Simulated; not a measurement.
# As2Ir (P2_1/c): H_i (antibonding, by As), q = 0, part 2 of 2

How does the lattice of As2Ir (P2_1/c) respond to H_i (antibonding, by As) at charge 0, and which states lie at the filling edge? The model is a cell of 24 host atoms with 1 H put in.

Plane-wave PAW DFT, PBEsol; relaxation and single points of a defect supercell.

So far: Set-up; Relaxation, PBEsol.

### Step 3. Levels and charges at this geometry

Level of this step: plane-wave PAW DFT, PBEsol; single point of a neutral defect supercell on the structure relaxed with PBEsol; PAW set soft_1.

Defect states can disperse in a cell of this size, so the energy is taken again at a 2×2×2 shifted mesh, on the relaxed structure. This run also reports how far each state near the gap is spread, and the spin density at the nuclei.

The sampling is now a 2×2×2 shifted mesh.

The input, q0_M1.point/input.yaml:

```yaml
crystal:
  checkpoint: "../q0_M1.relax.run"
  host: checkpoint
basis:
  ecutwfc: 420
  xc_grid: 2
hamiltonian:
  xc: pbesol
  pseudopotentials: { kind: paw, paw: { folder: soft_1 }, xc_functional: pbe }
kpoints:
  mp_grid: { grid: [2, 2, 2], shift: [0.5, 0.5, 0.5] }
magnetization:
  spin_polarized: true
  initial_magnetization: 1
  spin_locking: { lock_magnetization: hard }
scf:
  occupations: { method: fermi_dirac, width: 0.01 }
  max_iter: 60
output:
  forces: true
  eigenvalues: true
  charged_corrections:
    epsilon: [[19.36, 0.0, -0.27], [0.0, 22.36, 0.0], [-0.27, 0.0, 19.19]]
    static_epsilon: [[26.76, 0.0, -0.14], [0.0, 29.56, 0.0], [-0.14, 0.0, 26.81]]
    defect_position: [0.32942, 0.240022, 0.380176]
  eigenstates: { localisation: true }
  populations: true
  efg: {}
  band_densities: [{ bands: [v1, v1] }, { bands: [c1, c1] }]
  write_density: true
  write_potential: true
  volumetric_format: npy
checkpoint:
  read: "../q0_M1.relax.run"
  write: "../q0_M1.point.run"
  compress: false
  write_wavefunctions: false
  write_every: 100000
```

The run is started by

```
dft run input.yaml --threads 8 --pin off --max-ram 15073MiB --backend cpu --events-out ev --progress --plain --runs-dir out
```

Numbers of over 12 decimals in the logs are rounded to 6 here.

The log of the run:

```text
[...]
crystal.checkpoint: the structure is that of <dir>, a `relax` run, at its step 13: its result, under pbesol at a charge of 0 e; 25 atoms read, 0 with a starting moment; crystal.structure_sha256 for this input is
Ir: output.efg is read without spin–orbit coupling, which moves field gradients at and beside such atoms by some per cent and up to a factor of two; PAW files take it under magnetization.noncollinear and magnetization.spin_orbit
[...]
Crystal: 25 atoms, lattice volume = 417.605 Å³
Basis set: ecut = 420 eV, 8179 PW (Γ), exchange–correlation on 120×96×120 points (8 copies of the dense FFT grid, shifted against one another)
Bands: 227, of which v1, the nominal top of the filled ones, is band 189 counted from 1 (188 counted from 0)
Symmetry: 1 space group operations
[...]
k-points: 4 of 8 (time reversal used)
[...]
Stability of the state it starts from, as read at its close in the collinear treatment: not read negative (Ritz values of 1 − χ₀K, real part plus size of imaginary part, from 1.1 to 1.3, by its mixing steps under no symmetry); [...]
Starting moments: Σ|m| = 1 μB on 25 of 25 sites; this step starts from the density that it was given
[...]
SCF iter  10: F=-171437.687017 eV  HF=-171437.687017 eV  |F-HF|=2.98e-8  |Δ(HF+E_count)|=   3.73e-9  Δρ=1.18e-6 (↑1.18e-6 ↓1.18e-6)  dr2=4.26e-8  dr2_m=5.76e-11  M=1.000 μB ∫|m|=1.019 μB  ethr=2.65e-11  ⟨swp⟩=7.0  Hψ=10895  notcnv=0
SCF 1 converged in 10 iterations: F = -171437.687017 eV  dr2 = 4.26e-8
[...]
SCF converged after 10 iterations
[...]
Magnetization: 1.0000 μB (189.0000 up, 188.0000 down)
Absolute magnetization: 1.0165 μB (∫|ρ↑−ρ↓|, with the PAW one-centre terms)
[...]
Per-site moments (μB) at R_I (Å): [(0.00990413, 1.013574), (0.00428164, 1.017166), (0.00489102, 1.005478), [... 22 left out ...]
Free energy (F): -171437.687017 eV
[...]
Internal energy: -171437.687011 eV  (E = F + TS)
E sigma→0 (E₀):  -171437.687014 eV
Entropy (-TS):   -0.000006 eV (-0.000 meV/atom)
Fermi energy:    15.722077 (↑ 15.838425, ↓ 15.157845) eV
[...]
--- Forces (eV/Å), atoms counted from 1 ---
  atom   1  As    -0.19948785     0.00421979    -0.22726946
  atom   2  As    -0.24167609    -0.00894134    -0.26371075
  atom   3  As    -0.10696806    -0.00331094    -0.19464003
  [... 3 atoms left out ...]
  atom   7  As     0.04868828     0.01113007     0.22927209
  [... 1 atom left out ...]
  atom   9  As    -0.11203016    -0.00028461    -0.48260768
  [... 1 atom left out ...]
  atom  11  As    -0.34841859     0.06534641    -0.25296724
  [... 1 atom left out ...]
  atom  13  As     0.18917109    -0.02470773     0.43588251
  [... 4 atoms left out ...]
  atom  18  Ir    -0.22221295    -0.09867851     0.05511109
  atom  19  Ir    -0.18058631    -0.26116990    -0.08336716
  [... 2 atoms left out ...]
  atom  22  Ir     0.10194278    -0.03425533    -0.07494602
  [... 1 atom left out ...]
  atom  24  Ir     0.08550336     0.02270410     0.15906322
  atom  25  H     -0.05639364     0.18741231    -0.15435287
  max |Σ_I F_I| component: 1.45e-5 eV/Å
--- PAW observables at the nuclei: V_zz in 10²¹ V/m², potentials from the cell's mean, atoms counted from 1 ---
  [... 4 lines on atoms farther from the defect left out ...]
  atom   3  As V_zz =   +11.707854   η = 0.6164   by run symmetry: allowed
            electrostatic potential = -4522.168388 V   contact ρ = 240907.458377 e/Å³   contact ρ_s (e/Å³): all electrons +0.695762, valence +0.693135
  [... 6 lines on atoms farther from the defect left out ...]
  atom   7  As V_zz =    +8.592949   η = 0.5682   by run symmetry: allowed
[...]
atom   9  As V_zz =   -12.014251   η = 0.4459   by run symmetry: allowed
[...]
atom  11  As V_zz =   -10.921224   η = 0.4878   by run symmetry: allowed
[...]
atom  13  As V_zz =    -6.618057   η = 0.9465   by run symmetry: allowed
[...]
atom  18  Ir V_zz =   +12.166018   η = 0.8822   by run symmetry: allowed
[...]
atom  19  Ir V_zz =   +10.498773   η = 0.4019   by run symmetry: allowed
[...]
atom  22  Ir V_zz =   +13.550153   η = 0.6258   by run symmetry: allowed
[...]
atom  24  Ir V_zz =   +14.700327   η = 0.6092   by run symmetry: allowed
[...]
atom  25  H  V_zz =    +0.849533   η = 0.4469   by run symmetry: allowed
[...]
--- Band table (eV; the first three rows and the last of 8) ---
[...]
[... further k-points left out ...]
--- Löwdin populations: 25 sites ---
  site symbol       q [e]    m [muB]
     0     As     15.0814     0.0217
     1     As     15.0878     0.0082
     2     As     15.0780     0.0099
  [... 3 atoms left out ...]
     6     As     15.1027     0.0267
  [... 1 atom left out ...]
     8     As     15.0585     0.0212
  [... 1 atom left out ...]
    10     As     15.0572     0.0705
  [... 1 atom left out ...]
    12     As     15.0161     0.0527
  [... 4 atoms left out ...]
    17     Ir     16.6481     0.0835
    18     Ir     16.6096     0.0837
  [... 2 atoms left out ...]
    21     Ir     16.6362     0.0496
  [... 1 atom left out ...]
    23     Ir     16.6463     0.0995
    24      H      0.9711     0.0062
  spilling = 0.004910 (of n_electrons = 377.000000)
--- Band densities, each state counted as filled ---
  window                                       electrons  max residual (eV)  cut levels
  bands: [v1, v1]                    1.000000 + 1.000000             1.5e-4           0
  bands: [c1, c1]                    1.000000 + 1.000000             1.5e-4           0
```

It took 32 s on 8 threads of Arm Neoverse V2, shared host; peak memory 3.4 GiB.

Reading the cycles: dr2 is the Hartree energy of the density residual (eV), the measure of convergence; HF is the Harris–Foulkes estimate of the energy, which meets the free energy F at convergence.

Under PBEsol at a 2×2×2 shifted mesh the largest force component on this structure is 0.49 eV/Å, so it isn't at rest in these settings.

From eigenstates.tsv, first k-point; energies on the run's zero. The participation number counts the atoms that a state is spread over, of 25; bands count from 0.

```csv
spin,band,energy (eV),occupation,participation,largest share on,share
down,182,13.799,1.00,17.1,Ir24,0.09
down,183,13.955,1.00,17.3,Ir20,0.10
down,184,14.193,1.00,19.9,Ir24,0.09
down,185,14.284,1.00,22.7,As2,0.06
down,186,14.351,1.00,21.2,As2,0.06
down,187,14.609,1.00,22.5,As8,0.07
down,188,15.698,0.00,17.1,Ir24,0.11
down,189,16.081,0.00,20.7,Ir18,0.07
down,190,16.168,0.00,17.2,Ir18,0.10
down,191,16.232,0.00,20.9,Ir20,0.08
down,192,16.301,0.00,18.2,Ir24,0.10
up,183,13.917,1.00,17.2,Ir20,0.11
up,184,14.146,1.00,19.8,Ir24,0.09
up,185,14.262,1.00,22.6,As5,0.06
up,186,14.324,1.00,21.0,As2,0.07
up,187,14.579,1.00,22.3,As8,0.07
up,188,15.610,1.00,17.1,Ir24,0.11
up,189,16.044,0.00,20.8,Ir18,0.07
up,190,16.111,0.00,17.3,Ir18,0.10
up,191,16.191,0.00,20.4,Ir20,0.09
up,192,16.246,0.00,18.9,Ir24,0.10
up,193,16.366,0.00,20.0,As12,0.08
```

Löwdin populations of the atoms near the centre, and their excess over far atoms of the same element, which can also hold differences between inequivalent host sites (the log counts sites from 0):

```csv
atom,distance from the centre (Å),electrons,excess
H25,1.04,0.971,-
As13,1.57,15.016,-0.054
Ir19,1.94,16.610,-0.033
As11,1.99,15.057,-0.013
As3,2.48,15.078,0.008
As7,2.66,15.103,0.033
Ir24,2.79,16.646,0.004
Ir22,2.89,16.636,-0.007
```

The largest moments in the atoms' spheres: Ir21 0.09, Ir24 0.08, Ir18 0.08, Ir22 0.05, Ir19 0.05, Ir17 0.04 μB.

Contact couplings A = (2/3) μ0 ge μB gN μN ρs / (2S h), for each element's most abundant magnetic isotope:

```csv
atom,isotope,distance from the centre (Å),contact spin density (e/Å³),A (MHz)
As7,75As,2.66,1.17,132.7
As1,75As,3.25,0.756,86.0
As3,75As,2.48,0.696,79.2
As5,75As,4.35,0.659,75.0
As4,75As,4.20,0.654,74.4
As6,75As,4.00,0.566,64.5
As2,75As,4.01,0.506,57.6
As8,75As,3.94,0.468,53.3
As10,75As,4.59,0.364,41.4
As13,75As,1.57,0.288,32.8
```

Spin density in the ab plane at fractional z = 0.380, through the centre, with atoms of As and H within 0.45 Å of it.

Ten even steps from '0' (-0.06 × 1e-2 e/Å³) to '9' (1.68 × 1e-2 e/Å³), each cell a mean:
```
110000001112321110021000
010000000011222342010000
231000000013552147752001
233100000012596114663100
011100000001135200232100
000000000000001210011000
000000111000000111000000
111001121100000121000011
211100122100001121100001
111100112100001100000000
000000001100000110000000
000000000000000111111000
110000000001221001111000
010000011110121000011100
000000001233100000110000
000000111134211123210000
000001111111000135531000
000000111111100012442000
```
Columns run along a (8.7 Å), rows up along b (6.7 Å). Atoms in or near the plane, at fractional coordinates: As at (0.70, 0.42), As at (0.74, 0.93), H at (0.46, 0.14).

Valence density in the ab plane at fractional z = 0.380, through the centre, with atoms of As and H within 0.45 Å of it. It is the smooth field of the valence electrons, not physical close to the nuclei.

Values in e/Å³, 10 rows by 16 columns, each cell a mean:
```
 1  1  0  0  0  0  0  1  1  0  1 16 17  1  0  1
 1  1  0  0  0  0  0  1  1  1  0  1  3  1  0  1
 1  1  0  0  0  0  0  0  1  1  0  0  0  0  0  0
 1  1  0  0  0  0  0  0  0  0  0  0  0  0  0  0
 1  1  0  0  0  0  0  0  0  0  1  1  0  0  0  0
 1  1  0  0  0  0  0  0  0  0  3 13  3  0  0  0
 1  0  0  0  0  0  0  1  1  0  1  2  1  0  0  1
 1  0  0  0  0  0  0  1  1  0  0  0  0  0  0  1
 1  1  0  0  0  0  0  1  1  0  0  0  0  0  0  0
 0  1  0  0  0  0  0  0  0  0  1  4  2  0  0  0
```
Columns run along a (8.7 Å), rows up along b (6.7 Å). Atoms in or near the plane, at fractional coordinates: As at (0.70, 0.42), As at (0.74, 0.93), H at (0.46, 0.14).

Electrostatic potential energy in the ab plane at fractional z = 0.380, through the centre, with atoms of As and H within 0.45 Å of it. With pseudopotentials it is smooth inside the atoms' cores, unlike the true potential.

Values in eV, 10 rows by 16 columns, each cell a mean:
```
 7  9 12 16 18 17 14  9  9 12  2 15 17  2 12 10
-4  4 15 18 18 17 14  3 -4  4 11  4  4  0 11  5
 5  7 15 18 18 17 17 13  4  5 14 16 13 14 15 12
 2  7 15 18 18 17 18 18 16 14 13 15 17 18 16  8
-1 -1  7 16 17 16 17 18 17  9  0  2  8 17 16  6
 4  0  6 15 15 13 14 15 16  9  4 18  3 10 16 13
 8 12 15 17 16 13 11  8  9 13  7  3  0  8 14 10
 5 11 17 18 18 16 11  6  5 12 16 15 13 16 16 10
 8  8 14 18 18 17  9 -4  8 13 12 12 15 18 18 15
 8  2  8 16 18 17 16 11 13 12  0  5  3 12 17 15
```
Columns run along a (8.7 Å; values clipped at the 3rd and 97th percentile), rows up along b (6.7 Å). Atoms in or near the plane, at fractional coordinates: As at (0.70, 0.42), As at (0.74, 0.93), H at (0.46, 0.14).

### Step 4. A series in cutoff

q0_M1.s0/input.yaml, as its differences from q0_M1.point/input.yaml of step 3:

```diff
@@ -4,3 +4,3 @@
 basis:
-  ecutwfc: 420
+  ecutwfc: 250
   xc_grid: 2
@@ -25,12 +25,4 @@
     defect_position: [0.32942, 0.240022, 0.380176]
-  eigenstates: { localisation: true }
-  populations: true
-  efg: {}
-  band_densities: [{ bands: [v1, v1] }, { bands: [c1, c1] }]
-  write_density: true
-  write_potential: true
-  volumetric_format: npy
 checkpoint:
-  read: "../q0_M1.relax.run"
-  write: "../q0_M1.point.run"
+  write: "../q0_M1.s0.run"
   compress: false
```

Single points on the same structure, on Arm Neoverse V2, shared host:

```csv
setting,threads,energy less the last (eV),largest force (eV/Å),SCF cycles,time,peak memory (GiB)
250,8,19.0257,0.595,11,18 s,1.9
350,8,0.1764,0.487,11,27 s,2.8
460,8,0.0173,0.488,12,42 s,4.0
520,8,0.0084,0.488,12,48 s,4.6
600,8,0.0035,0.488,11,62 s,5.5
800,8,0.0000,0.488,11,1.7 min,7.9
```

From the caveats of place-levels on the PBEsol run of this state at a 2×2×2 shifted mesh, each cut to its opening words:

- charge 0 (1 μB): its moments are held at its close (magnetization.spin_locking), by a field of 0.024 eV a Bohr magneton, and its energy and levels are of the state that this [...]

### Step 5. What came out

```json
{
  "charge": "0",
  "total moment": "1.00 μB, locked in the input",
  "energy gained in the first finished relaxation of this state as set up": "1.27 eV, from the start as set up",
  "largest displacement from the places given at the start": "1.04 Å",
  "neighbours of H25": "Ir 1.66, As 1.87, Ir 2.18, As 2.31, As 2.37, As 2.38 Å",
  "states at the filling edge": "highest filled above lowest empty",
  "largest moment in an atom's sphere": "0.09 μB on Ir21; 2 others come within a tenth of that"
}
```

In words: At charge 0 the cell relaxes by 1.27 eV from its start (a figure that depends in part on that start) in its first finished relaxation; after the last one (PBEsol) atoms stand up to 1.04 Å from the places given at the start. place-levels (PBEsol) holds charge 0 at 1 μB, and puts (+1/0) at 0.78 eV (no change of the lowest state) and (0/−1) at 0.73 eV (no change of the lowest state) above the valence top, with a gap of 0.76 eV. The energy fell by 1.268 eV from the randomly displaced start; against the sites as typed, H25 ends farthest off, by 1.04 Å, once the mean shift is taken out. H25 ends 1.04 Å from where it was put, so the defect's name tells the start alone. Under PBEsol at a 2×2×2 shifted mesh, the highest filled level lies above the lowest empty one, over k-points or spin channels, under a smearing of 0.01 eV. Under PBEsol the spin or a carrier reads as spread out; as far as it is, those hyperfine couplings shrink as the cell grows and aren't those of a centre alone. Limits: the images are only 6.7 Å apart; PBEsol makes the gap too small and tends to spread out bound carriers; spin–orbit coupling, which can matter with heavy atoms, is left out; force components of up to 0.49 eV/Å remain in a run at the final settings.

[Logs are printed without paths, hosts, clocks, repeated set-up lines and the standing remarks that a program may print on its own settings, such as how far it seeks lower states.]

[Hosts, paths, dates, database ids (printed as entryN), source tags and the programs' standing remarks are cut or masked in the printed files.]

[A defect's name tells the site on which it was built; relaxed atoms can leave that site.]

[For some hosts the program warned that the k-mesh of the response run may be too coarse for force constants and the static dielectric constant; such warnings are not shown here.]
